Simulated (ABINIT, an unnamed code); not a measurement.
# MgZrF6 (Fm-3m): one GW calculation in two programs, part 2 of 2

Aim: repeat a many-body step on MgZrF6 (Fm-3m) in a second program.

ABINIT 10.8.3 and the unnamed code; LDA and many-body steps on it, plane waves. Known limits of the many-body steps: not at the basis limit; no spin-orbit coupling; coarse k mesh.

So far. Step 3 (Screening, 2×2×2 mesh, 116 bands, screening to 114.3 eV): Local fields lower ε∞ by 9 %. On a Γ-centred mesh this coarse the value itself is usually too large, while a short band sum pulls it down. Step 4 (ABINIT, norm-conserving, Godby-Needs plasmon pole): The gap on the mesh goes from 6.82 eV to 11.91 eV, a correction of +5.09 eV.

## (6) ABINIT, norm-conserving, contour deformation

This step: G0W0 on LDA, plane waves, norm-conserving pseudopotentials.

The input, run.abi:

```
acell 3*1.0 Angstrom
rprim 
  0.000000000000 3.988016550000 3.988016550000
  3.988016550000 0.000000000000 3.988016550000
  3.988016550000 3.988016550000 -0.000000000000
ntypat 3
znucl 12 40 9
natom 8
typat 1 2 3 3 3 3 3 3
xred 
  0.500000000000 0.500000000000 0.500000000000
  0.000000000000 0.000000000000 0.000000000000
  0.747623080000 0.252376920000 0.252376920000
  0.252376920000 0.747623080000 0.747623080000
  0.252376920000 0.747623080000 0.252376920000
  0.747623080000 0.252376920000 0.747623080000
  0.252376920000 0.252376920000 0.747623080000
  0.747623080000 0.747623080000 0.252376920000
pp_dirpath "pseudos"
pseudos "Mg.upf, Zr.upf, F.upf"
ecut 38
ngkpt 2 2 2
nshiftk 1
shiftk 0 0 0
kptopt 1
chksymbreak 0
istwfk *1
occopt 1
irdwfk 1
optdriver 4
nband 116
gwcalctyp 2
ecutsigx 38
symsigma 1
nkptgw 1
kptgw 
  0.0000000000 0.0000000000 0.0000000000
bdgw 
  30 35
ecuteps 4.2
irdscr 1
indata_prefix "in"
outdata_prefix "out"
tmpdata_prefix "tmp"
```

Command:

```console
$ OMP_NUM_THREADS=1 mpirun -n 4 abinit run.abi > log
```

Numbers of over 12 decimals in the logs are rounded to 6 here.

The log of the run:

```text
.Version 10.8.3 of ABINIT. v10.8.2 released Aug 2026.

 Symmetries : space group Fm -3 m (#225); Bravais cF (face-center cubic)
[... echo of the input left out ...]
== DATASET  1 ==================================================================
-   mpi_nproc: 4, omp_nthreads: 1 (-1 if OMP is not activated)

--- !DatasetInfo
iteration_state: {dtset: 1, }
dimensions: {natom: 8, nkpt: 3, mband: 116, nsppol: 1, nspinor: 1, nspden: 1, mpw: 9608, }
cutoff_energies: {ecut:  38.0, pawecutdg:  -1.0, }
electrons: {nelect:   6.40000000E+01, charge:   0.00000000E+00, occopt:   1.00000000E+00, tsmear:   1.00000000E-02, }

 SIGMA: Calculation of the GW corrections

 Based on a program developped by R.W. Godby, V. Olevano, G. Onida, and L. Reining.
 Incorporated in ABINIT by V. Olevano, G.-M. Rignanese, and M. Torrent.
.Using double precision arithmetic ; gwpc =  8

[... cell and pseudopotentials left out ...]
--------------------------------------------------------------------------------

 ==== K-mesh for the wavefunctions ====
 Number of points in the irreducible wedge :     3
[... list of points left out ...]
 Together with 48 symmetry operations and time-reversal symmetry
 yields     8 points in the full Brillouin Zone.

 ==== Q-mesh for screening function ====
 Number of points in the irreducible wedge :     3
[... list of points left out ...]
 Together with 48 symmetry operations and time-reversal symmetry
 yields     8 points in the full Brillouin Zone.

 vcoul_init : cutoff-mode = AUXILIARY_FUNCTION
 q-points for optical limit:   1
     1)      0.000010    0.000020    0.000030
 setmesh: FFT mesh size selected  =    60x   60x   60
          total number of points  =       216000

 Number of electrons calculated from density =   64.0000; Expected =   64.0000
[...]
number of symmetry operations                      48
 number of k-points in BZ                            8
 number of q-points in BZ                            8
 number of frequencies for dSigma/dE                 9
 frequency step for dSigma/dE [eV]                0.25
 number of omega for Sigma on real axis              0
 max omega for Sigma on real axis  [eV]           0.00
 zcut for avoiding poles [eV]                     0.10

 EPSILON^-1 parameters (SCR file):
 dimension of the eps^-1 matrix on file            339
 dimension of the eps^-1 matrix used               339
 number of plane-waves for wavefunctions          9577
 number of bands                                   116
 number of q-points in IBZ                           3
 number of frequencies                              24
 number of real frequencies                         16
 number of imag frequencies                          8

 matrix elements of self-energy operator (all in [eV])

 Perturbative Calculation

--- !SelfEnergy_ee
iteration_state: {dtset: 1, }
kpoint     : [   0.000,    0.000,    0.000, ]
spin       : 1
KS_gap     :    6.824
QP_gap     :   11.802
Delta_QP_KS:    4.979
data: !SigmaeeData |
     Band     E0 <VxcDFT>   SigX SigC(E0)      Z dSigC/dE  Sig(E)    E-E0       E
       30  -2.402 -22.743 -30.118   5.156   0.785  -0.274 -24.485  -1.742  -4.144
       30   0.000   0.000   0.000   0.000   0.000   0.000   0.000   0.000   0.000
       31  -2.402 -22.743 -30.118   5.156   0.785  -0.274 -24.485  -1.742  -4.144
[...]
35   4.421 -16.374  -9.744  -2.766   0.838  -0.194 -13.138   3.237   7.658
       35   0.000   0.000   0.000  -0.000   0.000   0.000  -0.000  -0.000  -0.000

== END DATASET(S) ==============================================================
================================================================================

 -outvars: echo values of variables after computation  --------
           etotal      0.0000000000E+00
            nband         116
             nkpt           3
          spgroup         225
 [... the other variables as echoed above ...]

 Calculation completed.
```

This step gave:

```yaml
g0w0_gap_on_the_points_computed: 11.80 eV
starting_gap_on_the_mesh: 6.824 eV
k_of_the_valence_top: 0, 0, 0
k_of_the_conduction_bottom: 0, 0, 0
z_at_the_valence_top: 0.785
z_at_the_conduction_bottom: 0.838
least_direct_g0w0_gap_on_the_computed_points: 11.80 eV
```

Against G0W0 in ABINIT (2×2×2 mesh, 116 bands, screening to 114.3 eV, Godby-Needs plasmon pole), the gap moves by −0.113 eV.

## (7) the unnamed code, norm-conserving, Godby-Needs plasmon pole

This step: unnamed code; G0W0 on LDA, plane waves, norm-conserving pseudopotentials.

G0W0 replaces the xc potential by the self-energy, built once from these orbitals. Only a window of levels is corrected, while the sums run over the empty bands that the input names.

The input, input.yaml:

```yaml
crystal:
  lattice:
    - [0.0, 3.98801655, 3.98801655]
    - [3.98801655, 0.0, 3.98801655]
    - [3.98801655, 3.98801655, 0.0]
  atoms:
    - { symbol: Mg, position: [0.5, 0.5, 0.5] }
    - { symbol: Zr, position: [0.0, 0.0, 0.0] }
    - { symbol: F, position: [0.74762308, 0.25237692, 0.25237692] }
    - { symbol: F, position: [0.25237692, 0.74762308, 0.74762308] }
    - { symbol: F, position: [0.25237692, 0.74762308, 0.25237692] }
    - { symbol: F, position: [0.74762308, 0.25237692, 0.74762308] }
    - { symbol: F, position: [0.25237692, 0.25237692, 0.74762308] }
    - { symbol: F, position: [0.74762308, 0.74762308, 0.25237692] }
kpoints:
  mp_grid: { grid: [2, 2, 2] }
hamiltonian:
  xc: lda
  pseudopotentials: { kind: nc, accuracy: standard }
scf:
  occupations: { method: fixed }
gw:
  n_empty_bands: 84
  ecut_chi: 114.29
  qp_bands: [v2, c2]
  qp_kpoints: [[0.0, 0.0, 0.0]]
  screening: { model: godby_needs }
  pair_densities: pseudo
  plasmon_pole_fit_frequency: 26.3753
basis:
  ecutwfc: 1034.03
```

Command:

```console
$ dft run input.yaml --threads 4 --pin off --max-ram 7372MiB --backend cpu --events-out ev --progress --plain --runs-dir out
```

The log of the run:

```text
Warning: basis.ecutwfc = 1034.03 eV is below the records' recommended 1142.878222 eV, and the density's cutoff is lower with it unless basis.ecutrho_ratio is high enough to keep the records' density cutoff: compare with a run at a higher cutoff
Engine: dft, aarch64-unknown-linux-gnu
Pseudopotentials: kind: nc
Pseudopotential: Mg, nc, valence charge 10, recommended cutoff 1142.878222 eV (normal), Mg.nc.paw (PseudoDojo's, or run here from an input of PseudoDojo's; its table is named by hamiltonian.pseudopotentials.accuracy)
Pseudopotential: Zr, nc, valence charge 12, recommended cutoff 952.398519 eV (normal), Zr.nc.paw (PseudoDojo's, or run here from an input of PseudoDojo's; its table is named by hamiltonian.pseudopotentials.accuracy)
Pseudopotential: F, nc, valence charge 7, recommended cutoff 1142.878222 eV (normal), F.nc.paw (PseudoDojo's, or run here from an input of PseudoDojo's; its table is named by hamiltonian.pseudopotentials.accuracy)
Functional definition: SPW92
  exchange = slater_x
  correlation = pw_c
Crystal: 8 atoms, lattice volume = 126.853 Å³
Basis set: ecut = 1034.03 eV, 9577 PW (Γ)
Bands: 40, of which v1, the nominal top of the filled ones, is band 32 counted from 1 (31 counted from 0)
Symmetry: 48 space group operations
Space group: Fm-3m (ITA 225), of the structure as read, at distance tolerance 5.0e-5 Å
k-points: 3 of 8
Non-local potential: Mg, projectors of the file, l = 0: 2, l = 1: 2
Non-local potential: Zr, projectors of the file, l = 0: 2, l = 1: 2, l = 2: 2
Non-local potential: F, projectors of the file, l = 0: 2, l = 1: 2, l = 2: 1
Initial density: superposition of atomic densities (chi_scale 0.1, normalization cell, long waves kept (reshape's long-wave potential 0.02 eV rms))
Initial wavefunctions: pseudopotential atomic-orbital guess
Functional: x = slater, c = lda
SCF iter   1: F=—  HF=-7024.036945 eV  |F-HF|=—  |Δ(HF+E_count)|=         —  Δρ=9.18e-2  dr2=9.55e0  ethr=3.10e-3  ⟨swp⟩=4.7  Hψ=483  notcnv=0  defer=15
preconditioner: auto → Resta (q_TF=auto, 2.434 Å⁻¹)  ε∞=3.7  [insulator: Δε(μ)=4.507 eV  Ē_g=13.915 eV  n_scr=26 (ndim 8)  ℏωp=22.8 eV  f_vac=0.208  ε∞_Penn≈3.7]
SCF iter   2: F=—  HF=-7021.111511 eV  |F-HF|=—  |Δ(HF+E_count)|=    2.93e0  Δρ=3.44e-2  dr2=1.45e0  ethr=3.10e-3  ⟨swp⟩=3.3  Hψ=266  notcnv=0  defer=15
SCF iter   3: F=—  HF=-7020.560433 eV  |F-HF|=—  |Δ(HF+E_count)|=   5.51e-1  Δρ=1.55e-2  dr2=3.75e-1  ethr=2.27e-3  ⟨swp⟩=2.0  Hψ=210  notcnv=0  defer=15
SCF iter   4: F=—  HF=-7020.381226 eV  |F-HF|=—  |Δ(HF+E_count)|=   1.79e-1  Δρ=4.18e-3  dr2=3.27e-2  ethr=5.86e-4  ⟨swp⟩=3.0  Hψ=225  notcnv=0  defer=15
SCF iter   5: F=—  HF=-7020.374507 eV  |F-HF|=—  |Δ(HF+E_count)|=   6.72e-3  Δρ=1.21e-3  dr2=1.81e-3  ethr=5.10e-5  ⟨swp⟩=3.7  Hψ=254  notcnv=0  defer=15
SCF iter   6: F=—  HF=-7020.376022 eV  |F-HF|=—  |Δ(HF+E_count)|=   1.51e-3  Δρ=3.37e-4  dr2=1.78e-4  ethr=2.82e-6  ⟨swp⟩=2.0  Hψ=174  notcnv=0  defer=15
SCF iter   7: F=—  HF=-7020.376361 eV  |F-HF|=—  |Δ(HF+E_count)|=   3.39e-4  Δρ=6.59e-5  dr2=7.32e-6  ethr=2.78e-7  ⟨swp⟩=2.7  Hψ=214  notcnv=0  defer=14
SCF iter   8: F=—  HF=-7020.376384 eV  |F-HF|=—  |Δ(HF+E_count)|=   2.29e-5  Δρ=1.05e-5  dr2=1.58e-7  ethr=1.14e-8  ⟨swp⟩=2.0  Hψ=136  notcnv=0  defer=12
SCF iter   9: F=-7020.376385 eV  HF=-7020.376385 eV  |F-HF|=7.51e-9  |Δ(HF+E_count)|=   5.53e-7  Δρ=2.22e-6  dr2=7.16e-9  ethr=1.56e-10  ⟨swp⟩=11.3  Hψ=484  notcnv=0
SCF 1 converged in 9 iterations: F = -7020.376385 eV  dr2 = 7.16e-9
NSCF: frozen V_eff on 3 k-points
G₀W₀ screening: q 1/3
[... further progress lines ...]
NSCF: frozen V_eff on 1 k-points
NSCF: frozen V_eff on 1 k-points
SCF converged after 9 iterations
Free energy (F): -7020.376385 eV
Harris-Foulkes:  -7020.376385 eV  (|F-HF|=7.51e-9)
Internal energy: -7020.376385 eV  (E = F + TS)
E sigma→0 (E₀):  -7020.376385 eV
Fermi energy:    -0.561333 eV
--- Per-component energies (eV) ---
  E_band       = -918.793553
  E_kinetic    = 3947.451429
  E_local      = -7982.796554  (includes V_loc(G=0)·N_el)
  E_nonlocal   = -796.026169
  E_hartree    = 2708.652772
  E_xc         = -1364.135025
  E_vxc        = -1504.726631  (∫ρ·V_xc dr)
  E_ewald      = -3533.522839
  E_smearing   = -0.000000  (= −TS)
  E_closure    = 0.000000  (closes the sum)
  Σ components = -7020.376385   (vs F -7020.376385, Δ=0.00e0)
--- Band table (eV) ---
  k-point 0: bands = [... 28 lower, -1.1684, -0.5613, -0.5613, -0.5613, 6.2562, 6.2562, 6.2562, 6.9150, ... 4 higher]
  k-point 1: bands = [... 28 lower, -0.9973, -0.9973, -0.9019, -0.8514, 6.3162, 6.4124, 6.4124, 9.1074, ... 4 higher]
  k-point 2: bands = [... 28 lower, -1.3055, -1.1477, -1.1477, -0.5664, 6.2757, 6.5060, 6.5060, 8.6842, ... 4 higher]
--- G₀W₀: ω_p = 26.3753 eV, 8 q-points, 84 empty bands' worth ---
  eigenvalues of the whole cell's RPA ε∞ on this k-mesh (on a slab, of 1 + 4πα/V) = 2.0007, 2.0007, 2.0007; static W/v taken at q = 0 is 0.499816
  GN-PPA: 165218/939157 pairs with Re ω̃² < 0 across q-mesh
  bands read: the sum over 116 bands ends inside a degenerate multiplet in 1 slot, whose members it reads at an even weight; the widest, k=0: bands 116 to 117 (counted from 1) at 1/2 each
  `?` marks the rows in doubt; gw_qp.tsv's column doubts and the gw_qp event give each row's grounds
    ik  band        ε_KS         Σx   Σc(E_QP)       V_xc       Z   E_QP_lin       E_QP  E_QP is
     0    31     -0.5613   -30.7903     5.9280   -22.7417  0.8012    -2.7211    -2.6820  root
     0    32     -0.5613   -30.7903     5.9280   -22.7417  0.8012    -2.7211    -2.6820  root
     0    33      6.2562    -9.7484    -3.5807   -16.3767  0.8527     9.4134     9.3038  root ?
     0    34      6.2562    -9.7484    -3.5807   -16.3767  0.8527     9.4134     9.3038  root ?
```

It took 5.3 s on 4 threads; peak memory 0.68 GiB.

Numbers from this step:

| Property | Result |
| --- | --- |
| G0W0 gap on the points computed | 11.99 eV |
| starting gap on the mesh | 6.817 eV |
| Z at the valence top | 0.8012 |
| Z at the conduction bottom | 0.8527 |
| k of the valence top | 0, 0, 0 |
| k of the conduction bottom | 0, 0, 0 |
| gap by the linearised equation | 12.13 eV |

Against G0W0 in ABINIT (2×2×2 mesh, 116 bands, screening to 114.3 eV, Godby-Needs plasmon pole), the gap moves by +0.071 eV.

## (8) the unnamed code, PAW, contour deformation

This step: G0W0 on LDA, plane waves, PAW.

Edit input.yaml of step 7 so:

```diff
@@ -18,3 +18,2 @@
   xc: lda
-  pseudopotentials: { kind: nc, accuracy: standard }
 scf:
@@ -26,6 +25,2 @@
   qp_kpoints: [[0.0, 0.0, 0.0]]
-  screening: { model: godby_needs }
-  pair_densities: pseudo
-  plasmon_pole_fit_frequency: 26.3753
-basis:
-  ecutwfc: 1034.03
+  screening: { model: contour_deformation }
```

The log of the run:

```text
[...]
Crystal: 8 atoms, lattice volume = 126.853 Å³
Basis set: ecut = 420 eV, 2445 PW (Γ)
Bands: 40, of which v1, the nominal top of the filled ones, is band 32 counted from 1 (31 counted from 0)
Symmetry: 48 space group operations
[...]
k-points: 3 of 8
[...]
SCF iter   1: F=—  HF=-10754.404276 eV  |F-HF|=—  |Δ(HF+E_count)|=         —  Δρ=1.79e-2  dr2=2.91e-1  ethr=1.77e-3  ⟨swp⟩=4.3  Hψ=424  notcnv=0  defer=13
[...]
SCF iter   7: F=-10754.319574 eV  HF=-10754.319574 eV  |F-HF|=3.50e-8  |Δ(HF+E_count)|=   5.74e-7  Δρ=3.46e-6  dr2=2.12e-8  ethr=1.56e-10  ⟨swp⟩=10.3  Hψ=417  notcnv=0
SCF 1 converged in 7 iterations: F = -10754.319574 eV  dr2 = 2.12e-8
[...]
NSCF: frozen V_eff on 3 k-points
G₀W₀ screening: q 1/3
[... further progress lines ...]
[...]
SCF converged after 7 iterations
Free energy (F): -10754.319574 eV
[...]
Internal energy: -10754.319574 eV  (E = F + TS)
E sigma→0 (E₀):  -10754.319574 eV
Fermi energy:    -0.580838 eV
[...]
--- Band table (eV) ---
  k-point 0: bands = [... 28 lower, -1.1857, -0.5808, -0.5808, -0.5808, 6.2304, 6.2304, 6.2304, 6.8761, ... 4 higher]
  k-point 1: bands = [... 28 lower, -1.0190, -1.0190, -0.9259, -0.8732, 6.2916, 6.3886, 6.3886, 9.0721, ... 4 higher]
  k-point 2: bands = [... 28 lower, -1.3308, -1.1673, -1.1673, -0.5861, 6.2501, 6.4830, 6.4830, 8.6556, ... 4 higher]
--- G₀W₀: contour deformation, 5 samples at zero and on the imaginary axis and 0 off it, 8 q-points, 84 empty bands' worth ---
[...]
0    31     -0.5808   -32.1010     6.0065   -24.3410  0.7794    -2.3748    -2.3344  root
     0    32     -0.5808   -32.1010     6.0065   -24.3410  0.7794    -2.3748    -2.3344  root
     0    33      6.2304   -12.0890    -3.7858   -19.0846  0.8370     9.5463     9.4402  root ?
     0    34      6.2304   -12.0890    -3.7858   -19.0846  0.8370     9.5463     9.4402  root ?
```

Elapsed: 2.5 s, on 4 threads; peak memory 0.43 GiB; 7.8 s of CPU time.

This step gave:

- G0W0 gap on the points computed: 11.77 eV
- starting gap on the mesh: 6.811 eV
- Z at the valence top: 0.7794
- Z at the conduction bottom: 0.8370
- k of the valence top: 0, 0, 0
- k of the conduction bottom: 0, 0, 0
- gap by the linearised equation: 11.92 eV

Against G0W0 in ABINIT (2×2×2 mesh, 116 bands, screening to 114.3 eV, contour deformation), the gap moves by −0.027 eV.

## (9) the unnamed code, norm-conserving, contour deformation

This step: G0W0 on LDA, plane waves, norm-conserving pseudopotentials.

Edit input.yaml of step 8 so:

```diff
@@ -18,2 +18,3 @@
   xc: lda
+  pseudopotentials: { kind: nc, accuracy: standard }
 scf:
@@ -26 +27,4 @@
   screening: { model: contour_deformation }
+  pair_densities: pseudo
+basis:
+  ecutwfc: 1034.03
```

The log of the run:

```text
[...]
Crystal: 8 atoms, lattice volume = 126.853 Å³
Basis set: ecut = 1034.03 eV, 9577 PW (Γ)
Bands: 40, of which v1, the nominal top of the filled ones, is band 32 counted from 1 (31 counted from 0)
Symmetry: 48 space group operations
[...]
k-points: 3 of 8
[...]
k-point 2: bands = [... 28 lower, -1.3055, -1.1477, -1.1477, -0.5664, 6.2757, 6.5060, 6.5060, 8.6842, ... 4 higher]
[...]
0    31     -0.5613   -30.7903     5.9805   -22.7417  0.7824    -2.6873    -2.6295  root
     0    32     -0.5613   -30.7903     5.9805   -22.7417  0.7824    -2.6873    -2.6295  root
     0    33      6.2562    -9.7484    -3.6175   -16.3767  0.8381     9.3583     9.2670  root
     0    34      6.2562    -9.7484    -3.6175   -16.3767  0.8381     9.3583     9.2670  root
[key lines of the parts left out:]
SCF converged after 9 iterations
Free energy (F): -7020.376385 eV
Fermi energy:    -0.561333 eV
```

It took 5.4 s on 4 threads; peak memory 0.69 GiB; 20 s of CPU time.

This step gave:

```
G0W0 gap on the points computed : 11.90 eV
starting gap on the mesh        : 6.817 eV
k of the valence top            : 0, 0, 0
k of the conduction bottom      : 0, 0, 0
gap by the linearised equation  : 12.05 eV
```

Against G0W0 in ABINIT (2×2×2 mesh, 116 bands, screening to 114.3 eV, contour deformation), the gap moves by +0.095 eV.

## (10) Side by side

Times are wall times on the hardware named with each run, good to a factor of about two.

```
                                              run   mesh  bands  screening cutoff (eV)  DFT gap (eV)  gap on the mesh (eV)  direct (eV)  ε∞ used   time
ABINIT, norm-conserving, Godby-Needs plasmon pole  2×2×2    116                  114.3         6.824                11.915       11.915     2.00      -
     ABINIT, norm-conserving, contour deformation  2×2×2    116                  114.3         6.824                11.802       11.802     2.00      -
unnamed code, norm-conserving, Godby-Needs plasmon pole  2×2×2    116                 114.29         6.817                11.986            -     2.00  5.3 s
                unnamed, PAW, contour deformation  2×2×2    116                 114.29         6.811                11.775            -     2.01  2.5 s
    unnamed, norm-conserving, contour deformation  2×2×2    116                 114.29         6.817                11.897            -     2.00  5.4 s
```

## (11) Summary of results

```yaml
abinit_norm_conserving_godby_needs_plasmon_pole: 11.915 eV
abinit_norm_conserving_contour_deformation: 11.802 eV
dft_norm_conserving_godby_needs_plasmon_pole: 11.986 eV
dft_paw_contour_deformation: 11.775 eV
dft_norm_conserving_contour_deformation: 11.897 eV
known_limits: not at the basis limit; no spin-orbit coupling; coarse k mesh
```

**Reading.** The unnamed code, norm-conserving, Godby-Needs plasmon pole lies +0.071 eV from ABINIT, norm-conserving, Godby-Needs plasmon pole; the starts differ by −0.006 eV and the shifts by +0.077 eV. The unnamed code solves the quasiparticle equation for its root while ABINIT linearises it; linearised, the unnamed code gives 12.134 eV, +0.220 eV from ABINIT. The unnamed code, PAW, contour deformation lies −0.027 eV from ABINIT, norm-conserving, contour deformation; the starts differ by −0.013 eV and the shifts by −0.015 eV. The unnamed code solves the quasiparticle equation for its root while ABINIT linearises it; linearised, the unnamed code gives 11.921 eV, +0.119 eV from ABINIT. The unnamed code, norm-conserving, contour deformation lies +0.095 eV from ABINIT, norm-conserving, contour deformation; the starts differ by −0.006 eV and the shifts by +0.101 eV. The unnamed code solves the quasiparticle equation for its root while ABINIT linearises it; linearised, the unnamed code gives 12.046 eV, +0.244 eV from ABINIT. Rows with PAW differ in potentials and in the treatment of core-valence exchange; only pairs with norm-conserving files and the same frequency model test the programs themselves. The unnamed code builds its density on the GW mesh itself and its time holds the whole chain; ABINIT read a density from a denser mesh. Bands and cutoff are finite, so the gap is not at the basis limit. The miss can reach some tenths of an eV and take either sign; the mesh is an error of its own. In the G0W0 runs levels were corrected at 1 k point alone, so a gap called «on the mesh» is the least over those, and an edge elsewhere would be missed. The 2×2×2 mesh is coarse for this cell (its supercell is 11 Å along the shortest edge). The RPA ε∞ on it, from the LDA start, is 2.00; such meshes misread the long-range screening, most where the gap is narrow. The many-body steps are scalar-relativistic: spin-orbit coupling is not in them. The program marks a band-edge row as in doubt, so the gap is less sure than its digits.

[Paths, hosts, dates, memory and timing lines, banners, echoed tables and standing remarks are left out of the program output.]

[Logs are printed without paths, hosts, clocks, repeated set-up lines and the standing remarks that a program may print on its own settings, such as how far it seeks lower states.]

[Runs of the session that timed out or met a known fault of the program may be left out.]

[Hosts, paths, dates, database ids (printed as entryN), source tags and the programs' standing remarks are cut or masked in the printed files.]

[G0W0 gaps are taken among the corrected bands and points alone; a level outside them can change the order at an edge.]

[Where the unnamed code stands beside ABINIT at settings called matched, ABINIT's density can come from a denser mesh and the files from another edition; pairs whose starting gaps differed by over 0.03 eV were left out, so agreement reads better than it is.]
